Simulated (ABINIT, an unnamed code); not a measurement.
# Do two plane-wave codes agree on SrClF (P4/nmm)?, part 2 of 2

At matched settings, how closely do two programs agree for SrClF (P4/nmm)?

ABINIT 10.8.3 and the unnamed code; LDA and many-body steps on it, plane waves. Known limits of the many-body steps: not at the basis limit; no spin-orbit coupling; coarse k mesh.

So far. Step 3 (Screening, 4×4×2 mesh, 133 bands, screening to 141.5 eV): Local fields lower ε∞ by 13 %. On a Γ-centred mesh this coarse the value itself is usually too large, while a short band sum pulls it down. Step 4 (ABINIT, norm-conserving, Godby-Needs plasmon pole): The gap on the mesh goes from 5.61 eV to 8.75 eV, a correction of +3.14 eV.

### 6. ABINIT, norm-conserving, contour deformation

This step: G0W0 on LDA, plane waves, norm-conserving pseudopotentials.

Input file run.abi:

```
acell 3*1.0 Angstrom
rprim 
  4.125900000000 0.000000000000 0.000000000000
  0.000000000000 4.125900000000 0.000000000000
  0.000000000000 0.000000000000 6.957900000000
ntypat 3
znucl 38 17 9
natom 6
typat 1 1 2 2 3 3
xred 
  0.500000000000 0.000000000000 0.201500000000
  0.000000000000 0.500000000000 0.798500000000
  0.500000000000 0.000000000000 0.642900000000
  0.000000000000 0.500000000000 0.357100000000
  0.000000000000 0.000000000000 0.000000000000
  0.500000000000 0.500000000000 0.000000000000
pp_dirpath "pseudos"
pseudos "Sr.upf, Cl.upf, F.upf"
ecut 36
ngkpt 4 4 2
nshiftk 1
shiftk 0 0 0
kptopt 1
chksymbreak 0
istwfk *1
occopt 1
irdwfk 1
optdriver 4
nband 133
gwcalctyp 2
ecutsigx 36
symsigma 1
nkptgw 1
kptgw 
  0.0000000000 0.0000000000 0.0000000000
bdgw 
  23 26
ecuteps 5.2
irdscr 1
indata_prefix "in"
outdata_prefix "out"
tmpdata_prefix "tmp"
```

The run is started by

```sh
OMP_NUM_THREADS=1 mpirun -n 4 abinit run.abi > log
```

Numbers of over 12 decimals in the logs are rounded to 6 here.

Output:

```text
.Version 10.8.3 of ABINIT. v10.8.2 released Aug 2026.

 Symmetries : space group P4/n m m (#129); Bravais tP (primitive tetrag.)
[... echo of the input left out ...]
== DATASET  1 ==================================================================
-   mpi_nproc: 4, omp_nthreads: 1 (-1 if OMP is not activated)

--- !DatasetInfo
iteration_state: {dtset: 1, }
dimensions: {natom: 6, nkpt: 12, mband: 133, nsppol: 1, nspinor: 1, nspden: 1, mpw: 8295, }
cutoff_energies: {ecut:  36.0, pawecutdg:  -1.0, }
electrons: {nelect:   4.80000000E+01, charge:   0.00000000E+00, occopt:   1.00000000E+00, tsmear:   1.00000000E-02, }

 SIGMA: Calculation of the GW corrections

 Based on a program developped by R.W. Godby, V. Olevano, G. Onida, and L. Reining.
 Incorporated in ABINIT by V. Olevano, G.-M. Rignanese, and M. Torrent.
.Using double precision arithmetic ; gwpc =  8

[... cell and pseudopotentials left out ...]
--------------------------------------------------------------------------------

 ==== K-mesh for the wavefunctions ====
 Number of points in the irreducible wedge :    12
[... list of points left out ...]
 Together with 16 symmetry operations and time-reversal symmetry
 yields    32 points in the full Brillouin Zone.

 ==== Q-mesh for screening function ====
 Number of points in the irreducible wedge :    12
[... list of points left out ...]
 Together with 16 symmetry operations and time-reversal symmetry
 yields    32 points in the full Brillouin Zone.

 vcoul_init : cutoff-mode = AUXILIARY_FUNCTION
 q-points for optical limit:   1
     1)      0.000010    0.000020    0.000030
 setmesh: FFT mesh size selected  =    48x   48x   75
          total number of points  =       172800

 Number of electrons calculated from density =   48.0000; Expected =   48.0000
[...]
number of symmetry operations                      16
 number of k-points in BZ                           32
 number of q-points in BZ                           32
 number of frequencies for dSigma/dE                 9
 frequency step for dSigma/dE [eV]                0.25
 number of omega for Sigma on real axis              0
 max omega for Sigma on real axis  [eV]           0.00
 zcut for avoiding poles [eV]                     0.10

 EPSILON^-1 parameters (SCR file):
 dimension of the eps^-1 matrix on file            437
 dimension of the eps^-1 matrix used               437
 number of plane-waves for wavefunctions          8295
 number of bands                                   133
 number of q-points in IBZ                          12
 number of frequencies                              24
 number of real frequencies                         16
 number of imag frequencies                          8

 matrix elements of self-energy operator (all in [eV])

 Perturbative Calculation

--- !SelfEnergy_ee
iteration_state: {dtset: 1, }
kpoint     : [   0.000,    0.000,    0.000, ]
spin       : 1
KS_gap     :    5.614
QP_gap     :    8.714
Delta_QP_KS:    3.100
data: !SigmaeeData |
     Band     E0 <VxcDFT>   SigX SigC(E0)      Z dSigC/dE  Sig(E)    E-E0       E
       23   2.589 -14.696 -19.172   2.606   0.797  -0.255 -16.187  -1.491   1.098
       23   0.000   0.000   0.000   0.000   0.000   0.000   0.000   0.000   0.000
       24   2.589 -14.696 -19.172   2.606   0.797  -0.255 -16.187  -1.491   1.098
[...]
26   8.355 -10.055  -5.068  -3.328   0.855  -0.170  -8.637   1.418   9.773
       26   0.000   0.000   0.000  -0.000   0.000   0.000  -0.000  -0.000  -0.000

== END DATASET(S) ==============================================================
================================================================================

 -outvars: echo values of variables after computation  --------
           etotal      0.0000000000E+00
            nband         133
             nkpt          12
          spgroup         129
 [... the other variables as echoed above ...]

 Calculation completed.
```

Numbers from this step:

```
G0W0 gap on the points computed              : 8.675 eV
starting gap on the mesh                     : 5.614 eV
k of the valence top                         : 0, 0, 0
k of the conduction bottom                   : 0, 0, 0
Z at the valence top                         : 0.797
Z at the conduction bottom                   : 0.855
least direct G0W0 gap on the computed points : 8.675 eV
```

Against G0W0 in ABINIT (4×4×2 mesh, 133 bands, screening to 141.5 eV, Godby-Needs plasmon pole), the gap moves by −0.078 eV.

### 7. The unnamed code, norm-conserving, Godby-Needs plasmon pole

This step: unnamed code; G0W0 on LDA, plane waves, norm-conserving pseudopotentials.

G0W0 replaces the xc potential by the self-energy, built once from these orbitals. Only a window of levels is corrected, while the sums run over the empty bands that the input names.

Input file input.yaml:

```yaml
crystal:
  lattice:
    - [4.1259, 0.0, 0.0]
    - [0.0, 4.1259, 0.0]
    - [0.0, 0.0, 6.9579]
  atoms:
    - { symbol: Sr, position: [0.5, 0.0, 0.2015] }
    - { symbol: Sr, position: [0.0, 0.5, 0.7985] }
    - { symbol: Cl, position: [0.5, 0.0, 0.6429] }
    - { symbol: Cl, position: [0.0, 0.5, 0.3571] }
    - { symbol: F, position: [0.0, 0.0, 0.0] }
    - { symbol: F, position: [0.5, 0.5, 0.0] }
kpoints:
  mp_grid: { grid: [4, 4, 2] }
hamiltonian:
  xc: lda
  pseudopotentials: { kind: nc, accuracy: standard }
scf:
  occupations: { method: fixed }
gw:
  n_empty_bands: 109
  ecut_chi: 141.5
  qp_bands: [v2, c2]
  qp_kpoints: [[0.0, 0.0, 0.0]]
  screening: { model: godby_needs }
  pair_densities: pseudo
  plasmon_pole_fit_frequency: 23.6385
basis:
  ecutwfc: 979.61
```

The run is started by

```sh
dft run input.yaml --threads 4 --pin off --max-ram 18432MiB --backend cpu --events-out ev --progress --plain --runs-dir out
```

Output:

```text
Warning: basis.ecutwfc = 979.61 eV is below the records' recommended 1142.878222 eV, and the density's cutoff is lower with it unless basis.ecutrho_ratio is high enough to keep the records' density cutoff: compare with a run at a higher cutoff
Engine: dft, aarch64-unknown-linux-gnu
Pseudopotentials: kind: nc
Pseudopotential: Sr, nc, valence charge 10, recommended cutoff 925.187132 eV (normal), Sr.nc.paw (PseudoDojo's, or run here from an input of PseudoDojo's; its table is named by hamiltonian.pseudopotentials.accuracy)
Pseudopotential: Cl, nc, valence charge 7, recommended cutoff 761.918815 eV (normal), Cl.nc.paw (PseudoDojo's, or run here from an input of PseudoDojo's; its table is named by hamiltonian.pseudopotentials.accuracy)
Pseudopotential: F, nc, valence charge 7, recommended cutoff 1142.878222 eV (normal), F.nc.paw (PseudoDojo's, or run here from an input of PseudoDojo's; its table is named by hamiltonian.pseudopotentials.accuracy)
Functional definition: SPW92
  exchange = slater_x
  correlation = pw_c
Crystal: 6 atoms, lattice volume = 118.445 Å³
Basis set: ecut = 979.61 eV, 8295 PW (Γ)
Bands: 30, of which v1, the nominal top of the filled ones, is band 24 counted from 1 (23 counted from 0)
Symmetry: 16 space group operations
Space group: P4/nmm (ITA 129), of the structure as read, at distance tolerance 4.9e-5 Å
k-points: 12 of 32
Non-local potential: Sr, projectors of the file, l = 0: 2, l = 1: 2, l = 2: 2
Non-local potential: Cl, projectors of the file, l = 0: 2, l = 1: 2, l = 2: 2
Non-local potential: F, projectors of the file, l = 0: 2, l = 1: 2, l = 2: 1
Initial density: superposition of atomic densities (chi_scale 0.1, normalization cell, long waves kept (reshape's long-wave potential 0.19 eV rms))
Initial wavefunctions: pseudopotential atomic-orbital guess
Functional: x = slater, c = lda
SCF iter   1: F=—  HF=-4117.754079 eV  |F-HF|=—  |Δ(HF+E_count)|=         —  Δρ=1.54e-1  dr2=2.87e1  ethr=3.10e-3  ⟨swp⟩=7.2  Hψ=1782  notcnv=0  defer=40
preconditioner: auto → Resta (q_TF=auto, 2.347 Å⁻¹)  ε∞=3.6  [insulator: Δε(μ)=2.351 eV  Ē_g=14.032 eV  n_scr=28 (ndim 8)  ℏωp=22.6 eV  f_vac=0.000  ε∞_Penn≈3.6]
SCF iter   2: F=—  HF=-4111.581202 eV  |F-HF|=—  |Δ(HF+E_count)|=    6.17e0  Δρ=6.44e-2  dr2=2.93e0  ethr=3.10e-3  ⟨swp⟩=5.1  Hψ=1238  notcnv=0  defer=39
SCF iter   3: F=—  HF=-4110.728286 eV  |F-HF|=—  |Δ(HF+E_count)|=   8.53e-1  Δρ=1.73e-2  dr2=5.10e-1  ethr=3.10e-3  ⟨swp⟩=2.9  Hψ=762  notcnv=0  defer=44
SCF iter   4: F=—  HF=-4110.503977 eV  |F-HF|=—  |Δ(HF+E_count)|=   2.24e-1  Δρ=6.10e-3  dr2=5.70e-2  ethr=1.06e-3  ⟨swp⟩=3.6  Hψ=763  notcnv=0  defer=45
SCF iter   5: F=—  HF=-4110.485942 eV  |F-HF|=—  |Δ(HF+E_count)|=   1.80e-2  Δρ=9.28e-4  dr2=6.83e-4  ethr=1.19e-4  ⟨swp⟩=3.5  Hψ=672  notcnv=0  defer=48
SCF iter   6: F=—  HF=-4110.485963 eV  |F-HF|=—  |Δ(HF+E_count)|=   2.11e-5  Δρ=1.45e-4  dr2=2.13e-5  ethr=1.42e-6  ⟨swp⟩=2.7  Hψ=721  notcnv=0  defer=48
SCF iter   7: F=—  HF=-4110.485961 eV  |F-HF|=—  |Δ(HF+E_count)|=   2.30e-6  Δρ=3.36e-5  dr2=1.32e-6  ethr=4.45e-8  ⟨swp⟩=2.2  Hψ=617  notcnv=0  defer=48
SCF iter   8: F=-4110.485961 eV  HF=-4110.485961 eV  |F-HF|=3.45e-8  |Δ(HF+E_count)|=   1.57e-7  Δρ=8.70e-6  dr2=7.46e-8  ethr=2.08e-10  ⟨swp⟩=16.0  Hψ=2440  notcnv=0
SCF 1 converged in 8 iterations: F = -4110.485961 eV  dr2 = 7.46e-8
NSCF: frozen V_eff on 12 k-points
G₀W₀ screening: q 1/12
[... further progress lines ...]
SCF converged after 8 iterations
Free energy (F): -4110.485961 eV
Harris-Foulkes:  -4110.485961 eV  (|F-HF|=3.45e-8)
Internal energy: -4110.485961 eV  (E = F + TS)
E sigma→0 (E₀):  -4110.485961 eV
Fermi energy:    4.363502 eV
--- Per-component energies (eV) ---
  E_band       = -253.917321
  E_kinetic    = 1681.358655
  E_local      = -3213.746112  (includes V_loc(G=0)·N_el)
  E_nonlocal   = 257.673271
  E_hartree    = 955.317307
  E_xc         = -994.215042
  E_vxc        = -889.830242  (∫ρ·V_xc dr)
  E_ewald      = -2796.874040
  E_smearing   = -0.000000  (= −TS)
  E_closure    = -0.000000  (closes the sum)
  Σ components = -4110.485961   (vs F -4110.485961, Δ=0.00e0)
--- Band table (eV; the first three rows and the last of 12) ---
  k-point 0: bands = [... 20 lower, 3.3944, 4.3181, 4.3635, 4.3635, 9.9768, 10.1288, 11.5018, 11.8893, ... 2 higher]
  k-point 1: bands = [... 20 lower, 3.5259, 3.7103, 4.3110, 4.3110, 10.7800, 10.7810, 11.2402, 11.8379, ... 2 higher]
  k-point 2: bands = [... 20 lower, 3.4487, 3.8903, 4.1299, 4.2506, 11.0027, 11.2980, 11.6708, 11.7013, ... 2 higher]
  k-point 11: bands = [... 20 lower, 3.7673, 3.7673, 3.9290, 3.9290, 12.4886, 12.4886, 12.6935, 12.6935, ... 2 higher]
--- G₀W₀: ω_p = 23.6385 eV, 32 q-points, 109 empty bands' worth ---
  eigenvalues of the whole cell's RPA ε∞ on this k-mesh (on a slab, of 1 + 4πα/V) = 2.8179, 2.8655, 2.8655; static W/v taken at q = 0 is 0.351265
  GN-PPA: 1903176/6590493 pairs with Re ω̃² < 0 across q-mesh
  bands read: the sum over 133 bands ends inside a degenerate multiplet in 6 slots, whose members it reads at an even weight; the widest, k=4: bands 133 to 134 (counted from 1) at 1/2 each
    ik  band        ε_KS         Σx   Σc(E_QP)       V_xc       Z   E_QP_lin       E_QP  E_QP is
     0    23      4.3635   -19.2891     2.9867   -14.6951  0.8177     2.7459     2.7561  root
     0    24      4.3635   -19.2891     2.9867   -14.6951  0.8177     2.7459     2.7561  root
     0    25      9.9768    -4.6486    -3.4290    -9.6336  0.8633    11.5438    11.5328  root
     0    26     10.1288    -5.0685    -3.6163   -10.0553  0.8601    11.5079    11.4993  root
```

Run time: 35 s. Hardware: 4 threads; peak memory 0.96 GiB; 2.3 min of CPU time.

This step gave:

```yaml
g0w0_gap_on_the_points_computed: 8.743 eV
starting_gap_on_the_mesh: 5.613 eV
z_at_the_valence_top: 0.8177
z_at_the_conduction_bottom: 0.8601
k_of_the_valence_top: 0, 0, 0
k_of_the_conduction_bottom: 0, 0, 0
gap_by_the_linearised_equation: 8.762 eV
```

Against G0W0 in ABINIT (4×4×2 mesh, 133 bands, screening to 141.5 eV, Godby-Needs plasmon pole), the gap moves by −0.010 eV.

### 8. The unnamed code, PAW, contour deformation

This step: G0W0 on LDA, plane waves, PAW.

Changes to input.yaml since step 7:

```diff
@@ -16,3 +16,2 @@
   xc: lda
-  pseudopotentials: { kind: nc, accuracy: standard }
 scf:
@@ -24,6 +23,2 @@
   qp_kpoints: [[0.0, 0.0, 0.0]]
-  screening: { model: godby_needs }
-  pair_densities: pseudo
-  plasmon_pole_fit_frequency: 23.6385
-basis:
-  ecutwfc: 979.61
+  screening: { model: contour_deformation }
```

Output:

```text
[...]
Crystal: 6 atoms, lattice volume = 118.445 Å³
Basis set: ecut = 420 eV, 2311 PW (Γ)
Bands: 30, of which v1, the nominal top of the filled ones, is band 24 counted from 1 (23 counted from 0)
Symmetry: 16 space group operations
[...]
k-points: 12 of 32
[...]
SCF iter   1: F=—  HF=-10578.736242 eV  |F-HF|=—  |Δ(HF+E_count)|=         —  Δρ=1.30e-2  dr2=1.58e-1  ethr=1.77e-3  ⟨swp⟩=6.5  Hψ=1783  notcnv=0  defer=42
[...]
SCF iter   7: F=-10578.691233 eV  HF=-10578.691233 eV  |F-HF|=8.41e-9  |Δ(HF+E_count)|=   1.67e-7  Δρ=3.40e-6  dr2=1.52e-8  ethr=2.08e-10  ⟨swp⟩=13.1  Hψ=1873  notcnv=0
SCF 1 converged in 7 iterations: F = -10578.691233 eV  dr2 = 1.52e-8
[...]
NSCF: frozen V_eff on 12 k-points
G₀W₀ screening: q 1/12
[... further progress lines ...]
SCF converged after 7 iterations
Free energy (F): -10578.691233 eV
[...]
Internal energy: -10578.691233 eV  (E = F + TS)
E sigma→0 (E₀):  -10578.691233 eV
Fermi energy:    4.295244 eV
[...]
--- Band table (eV; the first three rows and the last of 12) ---
  k-point 0: bands = [... 20 lower, 3.3248, 4.2518, 4.2952, 4.2952, 9.9026, 10.0586, 11.4283, 11.8191, ... 2 higher]
  k-point 1: bands = [... 20 lower, 3.4588, 3.6402, 4.2418, 4.2418, 10.7054, 10.7101, 11.1722, 11.7676, ... 2 higher]
  k-point 2: bands = [... 20 lower, 3.3790, 3.8210, 4.0614, 4.1821, 10.9292, 11.2287, 11.5979, 11.6277, ... 2 higher]
  k-point 11: bands = [... 20 lower, 3.6997, 3.6997, 3.8597, 3.8597, 12.4158, 12.4158, 12.6188, 12.6188, ... 2 higher]
--- G₀W₀: contour deformation, 5 samples at zero and on the imaginary axis and 0 off it, 32 q-points, 109 empty bands' worth ---
[...]
0    23      4.2952   -21.4950     3.0285   -17.3028  0.7981     3.1185     3.1315  root
     0    24      4.2952   -21.4950     3.0285   -17.3028  0.7981     3.1185     3.1315  root
     0    25      9.9026    -5.2546    -3.4632   -10.3456  0.8565    11.5494    11.5305  root
     0    26     10.0586    -6.7228    -3.6121   -11.8483  0.8538    11.5877    11.5719  root
```

Run time: 32 s. Hardware: 4 threads; peak memory 0.51 GiB.

Numbers from this step:

| Quantity | Value |
| --- | --- |
| G0W0 gap on the points computed | 8.399 eV |
| starting gap on the mesh | 5.607 eV |
| Z at the valence top | 0.7981 |
| Z at the conduction bottom | 0.8565 |
| k of the valence top | 0, 0, 0 |
| k of the conduction bottom | 0, 0, 0 |
| gap by the linearised equation | 8.431 eV |

Against G0W0 in ABINIT (4×4×2 mesh, 133 bands, screening to 141.5 eV, contour deformation), the gap moves by −0.276 eV.

### 9. The unnamed code, norm-conserving, contour deformation

This step: G0W0 on LDA, plane waves, norm-conserving pseudopotentials.

Changes to input.yaml since step 8:

```diff
@@ -16,2 +16,3 @@
   xc: lda
+  pseudopotentials: { kind: nc, accuracy: standard }
 scf:
@@ -24 +25,4 @@
   screening: { model: contour_deformation }
+  pair_densities: pseudo
+basis:
+  ecutwfc: 979.61
```

Output:

```text
[...]
Crystal: 6 atoms, lattice volume = 118.445 Å³
Basis set: ecut = 979.61 eV, 8295 PW (Γ)
Bands: 30, of which v1, the nominal top of the filled ones, is band 24 counted from 1 (23 counted from 0)
Symmetry: 16 space group operations
[...]
k-points: 12 of 32
[...]
k-point 11: bands = [... 20 lower, 3.7673, 3.7673, 3.9290, 3.9290, 12.4886, 12.4886, 12.6935, 12.6935, ... 2 higher]
[...]
0    23      4.3635   -19.2891     3.0577   -14.6951  0.7965     2.8038     2.8272  root
     0    24      4.3635   -19.2891     3.0577   -14.6951  0.7965     2.8038     2.8272  root
     0    25      9.9768    -4.6486    -3.4253    -9.6336  0.8564    11.5536    11.5364  root
     0    26     10.1288    -5.0685    -3.6149   -10.0553  0.8533    11.5135    11.5007  root
[key lines of the parts left out:]
SCF converged after 8 iterations
Free energy (F): -4110.485961 eV
Fermi energy:    4.363502 eV
```

It took 33 s on 4 threads; peak memory 0.95 GiB; 2.2 min of CPU time.

This step gave:

| Property | Result |
| --- | --- |
| G0W0 gap on the points computed | 8.674 eV |
| starting gap on the mesh | 5.613 eV |
| k of the valence top | 0, 0, 0 |
| k of the conduction bottom | 0, 0, 0 |
| gap by the linearised equation | 8.710 eV |

Against G0W0 in ABINIT (4×4×2 mesh, 133 bands, screening to 141.5 eV, contour deformation), the gap moves by −0.001 eV.

### 10. Side by side

Times are wall times on the hardware named with each run, good to a factor of about two.

| run | mesh | bands | screening cutoff (eV) | DFT gap (eV) | gap on the mesh (eV) | direct (eV) | ε∞ used | time |
| --- | --- | --- | --- | --- | --- | --- | --- | --- |
| ABINIT, norm-conserving, Godby-Needs plasmon pole | 4×4×2 | 133 | 141.5 | 5.614 | 8.753 | 8.753 | 2.85 | - |
| ABINIT, norm-conserving, contour deformation | 4×4×2 | 133 | 141.5 | 5.614 | 8.675 | 8.675 | 2.85 | - |
| unnamed code, norm-conserving, Godby-Needs plasmon pole | 4×4×2 | 133 | 141.5 | 5.613 | 8.743 | - | 2.85 | 35 s |
| unnamed code, PAW, contour deformation | 4×4×2 | 133 | 141.5 | 5.607 | 8.399 | - | 2.85 | 32 s |
| unnamed code, norm-conserving, contour deformation | 4×4×2 | 133 | 141.5 | 5.613 | 8.674 | - | 2.85 | 33 s |

### 11. Outcome

| Quantity | Value |
| --- | --- |
| ABINIT, norm-conserving, Godby-Needs plasmon pole | 8.753 eV |
| ABINIT, norm-conserving, contour deformation | 8.675 eV |
| unnamed code, norm-conserving, Godby-Needs plasmon pole | 8.743 eV |
| unnamed code, PAW, contour deformation | 8.399 eV |
| unnamed code, norm-conserving, contour deformation | 8.674 eV |
| known limits | not at the basis limit; no spin-orbit coupling; coarse k mesh |

In words: unnamed code, norm-conserving, Godby-Needs plasmon pole lies −0.010 eV from ABINIT, norm-conserving, Godby-Needs plasmon pole; the starts differ by −0.0004 eV and the shifts by −0.009 eV. The unnamed code solves the quasiparticle equation for its root while ABINIT linearises it; linearised, the unnamed code gives 8.762 eV, +0.009 eV from ABINIT. The unnamed code, PAW, contour deformation lies −0.276 eV from ABINIT, norm-conserving, contour deformation; the starts differ by −0.006 eV and the shifts by −0.270 eV. The unnamed code solves the quasiparticle equation for its root while ABINIT linearises it; linearised, the unnamed code gives 8.431 eV, −0.244 eV from ABINIT. The unnamed code, norm-conserving, contour deformation lies −0.001 eV from ABINIT, norm-conserving, contour deformation; the starts differ by −0.0004 eV and the shifts by −0.001 eV. The unnamed code solves the quasiparticle equation for its root while ABINIT linearises it; linearised, the unnamed code gives 8.710 eV, +0.035 eV from ABINIT. Rows with PAW differ in potentials and in the treatment of core-valence exchange; only pairs with norm-conserving files and the same frequency model test the programs themselves. The unnamed code builds its density on the GW mesh itself and its time holds the whole chain; ABINIT read a density from a denser mesh. Bands and cutoff are finite, so the gap is not at the basis limit. The miss can reach some tenths of an eV and take either sign; the mesh is an error of its own. In the G0W0 runs levels were corrected at 1 k point alone, so a gap called «on the mesh» is the least over those, and an edge elsewhere would be missed. The 4×4×2 mesh is coarse for this cell (its supercell is 14 Å along the shortest edge). The RPA ε∞ on it, from the LDA start, is 2.82 and 2.87; such meshes misread the long-range screening, most where the gap is narrow. The many-body steps are scalar-relativistic: spin-orbit coupling is not in them.

[Paths, hosts, dates, memory and timing lines, banners, echoed tables and standing remarks are left out of the program output.]

[Logs are printed without paths, hosts, clocks, repeated set-up lines and the standing remarks that a program may print on its own settings, such as how far it seeks lower states.]

[Runs of the session that timed out or met a known fault of the program may be left out.]

[Hosts, paths, dates, database ids (printed as entryN), source tags and the programs' standing remarks are cut or masked in the printed files.]

[G0W0 gaps are taken among the corrected bands and points alone; a level outside them can change the order at an edge.]

[Where the unnamed code stands beside ABINIT at settings called matched, ABINIT's density can come from a denser mesh and the files from another edition; pairs whose starting gaps differed by over 0.03 eV were left out, so agreement reads better than it is.]
